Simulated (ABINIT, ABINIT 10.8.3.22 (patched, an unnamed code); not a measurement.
# Quasiparticle gap of GaP (F-43m) in ABINIT

How does a plane-wave GW calculation on GaP (F-43m) run from the first input to the gap?

Calculated with ABINIT 10.8.3.22 (patched build); PBE and many-body steps on it, plane waves.

**What was measured.**

- Gap 2.25 ± 0.04 eV: optical gap from Tauc plot (fundamental, indirect); spectroscopic ellipsometry, Tauc-Lorentz fit and Tauc plot; 300 K; film (GaP layer on Si reference sample) on Si (“Assessment of GaPSb/Si tandem material association properties for photoelectrochemical cells”, 2020, arxiv:2002.02774).

**1. The structure**

Symmetry: F-43m, No. 216, cubic system. Conventional cell: a = 5.450 Å, b = 5.450 Å, c = 5.450 Å, α = 90.00°, β = 90.00°, γ = 90.00°. Ga has 4 P at 2.36 Å nearest. Nearest to P lie 4 Ga at 2.36 Å. Farther neighbours are not listed.

The cell and positions come from the Crystallography Open Database and are kept as given unless a step says otherwise.

**2. Ground state**

This step: ABINIT 10.8.3.22 (patched build); DFT, PBE, plane waves, norm-conserving pseudopotentials.

The ground-state density comes first.

Input file run.abi:

```
acell 3*1.0 Angstrom
rprim 
  0.000000000000 2.725250000000 2.725250000000
  2.725250000000 0.000000000000 2.725250000000
  2.725250000000 2.725250000000 0.000000000000
ntypat 2
znucl 31 15
natom 2
typat 1 2
xred 
  0.000000000000 0.000000000000 0.000000000000
  0.250000000000 0.250000000000 0.250000000000
pp_dirpath "pseudos"
pseudos "Ga.upf, P.upf"
ecut 36
ngkpt 6 6 6
nshiftk 1
shiftk 0 0 0
kptopt 1
chksymbreak 0
nband 14
occopt 1
tolvrs 1e-10
nstep 60
prtwf 0
optforces 0
optstress 0
indata_prefix "in"
outdata_prefix "out"
tmpdata_prefix "tmp"
```

The run is started by

```sh
$ abinit run.abi > log
```

Numbers of over 12 decimals in the logs are rounded to 6 here.

Output:

```text
.Version 10.8.3.22 of ABINIT. v10.8.2 released Aug 2026.

 Symmetries : space group F-4 3 m (#216); Bravais cF (face-center cubic)
================================================================================
 Values of the parameters that define the memory need of the present run
     intxc =       0    ionmov =       0      iscf =       7    lmnmax =       6
     lnmax =       6     mgfft =      40  mpssoang =       3    mqgrid =    3001
     natom =       2  nloc_mem =       1    nspden =       1   nspinor =       1
    nsppol =       1      nsym =      24    n1xccc =    2501    ntypat =       2
    occopt =       1   xclevel =       2
-    mband =          14        mffmem =           1         mkmem =          16
       mpw =        2838          nfft =       64000          nkpt =          16
================================================================================
  Rough estimation (10% accuracy) of disk space for files :
================================================================================

--------------------------------------------------------------------------------
------------- Echo of variables that govern the present computation ------------
--------------------------------------------------------------------------------
 -outvars: echo values of preprocessed input variables --------
            acell      1.8897261259E+00  1.8897261259E+00  1.8897261259E+00 Bohr

      chksymbreak           0
             ecut      3.60000000E+01 Hartree
-          fftalg         112

              ixc     -101130
              kpt      0.00000000E+00  0.00000000E+00  0.00000000E+00
                       1.66666667E-01  0.00000000E+00  0.00000000E+00
                       3.33333333E-01  0.00000000E+00  0.00000000E+00
                       5.00000000E-01  0.00000000E+00  0.00000000E+00
                       1.66666667E-01  1.66666667E-01  0.00000000E+00
                       3.33333333E-01  1.66666667E-01  0.00000000E+00
                       5.00000000E-01  1.66666667E-01  0.00000000E+00
                      -3.33333333E-01  1.66666667E-01  0.00000000E+00
                      -1.66666667E-01  1.66666667E-01  0.00000000E+00
   [... 5 further rows ...]
                      -3.33333333E-01  3.33333333E-01  1.66666667E-01
                      -3.33333333E-01  5.00000000E-01  1.66666667E-01
         kptrlatt        6    0    0      0    6    0      0    0    6
          kptrlen      4.36989965E+01
P           mkmem          16
            natom           2
            nband          14
            ngfft          40      40      40
             nkpt          16
            nstep          60
             nsym          24
           ntypat           2
              occ      2.000000  2.000000  2.000000  2.000000  2.000000  2.000000
                       2.000000  2.000000  2.000000  0.000000  0.000000  0.000000
                       0.000000  0.000000
        optforces           0
        optstress           0
            prtwf           0
            rprim      0.0000000000E+00  2.7252500000E+00  2.7252500000E+00
[...]
spgroup         216

           tolvrs      1.00000000E-10

             xred      0.0000000000E+00  0.0000000000E+00  0.0000000000E+00
[...]
znucl       31.00000   15.00000

================================================================================

 chkinp: Checking input parameters for consistency.

================================================================================
== DATASET  1 ==================================================================
-   mpi_nproc: 1, omp_nthreads: -1 (-1 if OMP is not activated)

--- !DatasetInfo
iteration_state: {dtset: 1, }
dimensions: {natom: 2, nkpt: 16, mband: 14, nsppol: 1, nspinor: 1, nspden: 1, mpw: 2838, }
cutoff_energies: {ecut:  36.0, pawecutdg:  -1.0, }
electrons: {nelect:   1.80000000E+01, charge:   0.00000000E+00, occopt:   1.00000000E+00, tsmear:   1.00000000E-02, }

 Real(R)+Recip(G) space primitive vectors, cartesian coordinates (Bohr,Bohr^-1):
 R(1)=  0.0000000  5.1499761  5.1499761  G(1)= -0.0970878  0.0970878  0.0970878
 R(2)=  5.1499761  0.0000000  5.1499761  G(2)=  0.0970878 -0.0970878  0.0970878
 R(3)=  5.1499761  5.1499761  0.0000000  G(3)=  0.0970878  0.0970878 -0.0970878
 Unit cell volume ucvol=  2.7317795E+02 bohr^3
 Angles (23,13,12)=  6.00000000E+01  6.00000000E+01  6.00000000E+01 degrees

 getcut: wavevector=  0.0000  0.0000  0.0000  ngfft=  40  40  40
         ecut(hartree)=     36.000   => boxcut(ratio)=   2.03340

--- Pseudopotential description ------------------------------------------------
- Ga Generated using ONCVPSP code by D. R. Hamann
- 31.00000  13.00000  171031                  znucl, zion, pspdat
12 -101130 2 -1 1902                          pspcod,pspxc,lmax,lloc,mmax
     nproj     2     2     2
  pspatm : epsatm=   24.69408211
         --- l  ekb(1:nproj) -->
[...]
pspatm: atomic psp has been read  and splines computed

- P Generated using ONCVPSP code by D. R. Hamann
- 15.00000   5.00000  171031                  znucl, zion, pspdat
12 -101130 2 -1 1298                          pspcod,pspxc,lmax,lloc,mmax
     nproj     2     2     2
  pspatm : epsatm=    8.05910421
         --- l  ekb(1:nproj) -->
[...]
2   -3.154982   -0.827415
 pspatm: atomic psp has been read  and splines computed

   5.89557354E+02                                ecore*ucvol(ha*bohr**3)
--------------------------------------------------------------------------------

_setup2: Arith. and geom. avg. npw (full set) are    2816.310    2816.284

================================================================================

--- !BeginCycle
iteration_state: {dtset: 1, }
solver: {iscf: 7, nstep: 60, nline: 4, wfoptalg: 0, }
tolerances: {tolvrs: 1.00E-10, }

     iter   Etot(hartree)      deltaE(h)  residm     vres2
 ETOT  1  -82.069182503693    -8.207E+01 5.145E-01 6.633E+02
 ETOT  2  -83.294299830852    -1.225E+00 3.073E-02 7.987E+02
 ETOT  3  -83.410311470404    -1.160E-01 1.119E-02 1.054E+02
 ETOT  4  -83.426585702889    -1.627E-02 1.638E-03 6.539E+00
 ETOT  5  -83.427639963947    -1.054E-03 1.266E-03 1.325E-02
 ETOT  6  -83.427642427320    -2.463E-06 3.348E-04 5.072E-04
 ETOT  7  -83.427642407430     1.989E-08 7.681E-04 5.166E-04
 ETOT  8  -83.427642492990    -8.556E-08 2.667E-04 5.232E-05
 ETOT  9  -83.427642502174    -9.184E-09 6.469E-04 1.989E-07
 ETOT 10  -83.427642502213    -3.912E-11 2.349E-04 9.223E-10
 ETOT 11  -83.427642502211     2.586E-12 5.336E-04 5.027E-11

 At SCF step   11       vres2   =  5.03E-11 < tolvrs=  1.00E-10 =>converged.

--- !ResultsGS
iteration_state: {dtset: 1, }
comment   : Summary of ground state results
lattice_vectors:
- [  0.0000000,   5.1499761,   5.1499761, ]
- [  5.1499761,   0.0000000,   5.1499761, ]
- [  5.1499761,   5.1499761,   0.0000000, ]
lattice_lengths: [   7.28317,    7.28317,    7.28317, ]
lattice_angles: [ 60.000,  60.000,  60.000, ] # degrees, (23, 13, 12)
lattice_volume:   2.7317795E+02
convergence: {deltae:  2.586E-12, res2:  5.027E-11, residm:  5.336E-04, diffor:  0.000E+00, }
etotal    :  -8.34276425E+01
entropy   :   0.00000000E+00
fermie    :   1.60120980E-01
cartesian_stress_tensor: null
pressure_GPa: null
xred      :
- [  0.0000E+00,   0.0000E+00,   0.0000E+00, Ga]
- [  2.5000E-01,   2.5000E-01,   2.5000E-01,  P]
cartesian_forces: null
force_length_stats: {min: null, max: null, mean: null, }

 Integrated electronic density in atomic spheres:
 ------------------------------------------------
 Atom  Sphere_radius  Integrated_density
    1        2.00000         10.82685581
    2        2.00000          2.78963156
================================================================================

 ----iterations are completed or convergence reached----

 Mean square residual over all n,k,spin=   28.474E-07; max=  53.362E-05
 reduced coordinates (array xred) for    2 atoms
       0.000000000000      0.000000000000      0.000000000000
       0.250000000000      0.250000000000      0.250000000000
 rms dE/dt=  0.0000E+00; max dE/dt=  0.0000E+00; dE/dt below (all hartree)
    1       0.000000000000      0.000000000000      0.000000000000
    2       0.000000000000      0.000000000000      0.000000000000

 cartesian coordinates (angstrom) at end:
    1      0.000000     0.000000     0.000000
    2      1.362625     1.362625     1.362625
 length scales=  1.889726125908  1.889726125908  1.889726125908 bohr
              =  1.000000000000  1.000000000000  1.000000000000 angstroms
 prteigrs : about to open file out_EIG
 Fermi (or HOMO) energy (hartree) =   0.16012   Average Vxc (hartree)=  -0.36115
 Eigenvalues (hartree) for nkpt=  16  k points:
 kpt#   1, nband= 14, wtk=  0.00463, kpt=  0.0000  0.0000  0.0000 (reduced coord)
  -0.37540   -0.37540   -0.37540   -0.37183   -0.37183   -0.29902    0.16012    0.16012
   0.16012    0.22689    0.30296    0.30296    0.30296    0.48389
 prteigrs : prtvol=0 or 1, do not print more k-points.

--- !EnergyTerms
iteration_state     : {dtset: 1, }
comment             : Components of total free energy in Hartree
kinetic             :  6.52456636626777E+01
hartree             :  2.61228703786241E+01
xc                  : -2.30140176287549E+01
Ewald energy        : -4.82388119106609E+01
psp_core            :  2.15814399552328E+00
local_psp           : -6.85147225574125E+01
non_local_psp       : -3.71867684422073E+01
total_energy        : -8.34276425022106E+01
total_energy_eV     : -2.27018180371927E+03
band_energy         : -3.95991297089427E+00

== END DATASET(S) ==============================================================
================================================================================

 -outvars: echo values of variables after computation  --------
           etotal     -8.3427642502E+01
            nband          14
             nkpt          16
          spgroup         216
 [... the other variables as echoed above ...]

 Calculation completed.
```

Wall time 17 s (1 MPI rank of Arm Neoverse V2, shared host); peak memory 0.08 GiB.

Numbers from this step:

| Item | Value |
| --- | --- |
| total energy | -2270.1818 eV |
| gap | 1.653 eV |
| k of the valence top | 0, 0, 0 |
| k of the conduction bottom | 0.5, 0.5, 0 |
| least direct gap | 1.817 eV |

The gap is indirect, with the least direct gap 0.16 eV higher.

[end of part 1 of 3]

[Paths, hosts, dates, memory and timing lines, banners, echoed tables and standing remarks are left out of the program output.]

[Logs are printed without paths, hosts, clocks, repeated set-up lines and the standing remarks that a program may print on its own settings, such as how far it seeks lower states.]

[Runs of the session that timed out or met a known fault of the program may be left out.]

[Hosts, paths, dates, database ids (printed as entryN), source tags and the programs' standing remarks are cut or masked in the printed files.]

[G0W0 gaps are taken among the corrected bands and points alone; a level outside them can change the order at an edge.]

[Where the unnamed code stands beside ABINIT at settings called matched, ABINIT's density can come from a denser mesh and the files from another edition; pairs whose starting gaps differed by over 0.03 eV were left out, so agreement reads better than it is.]
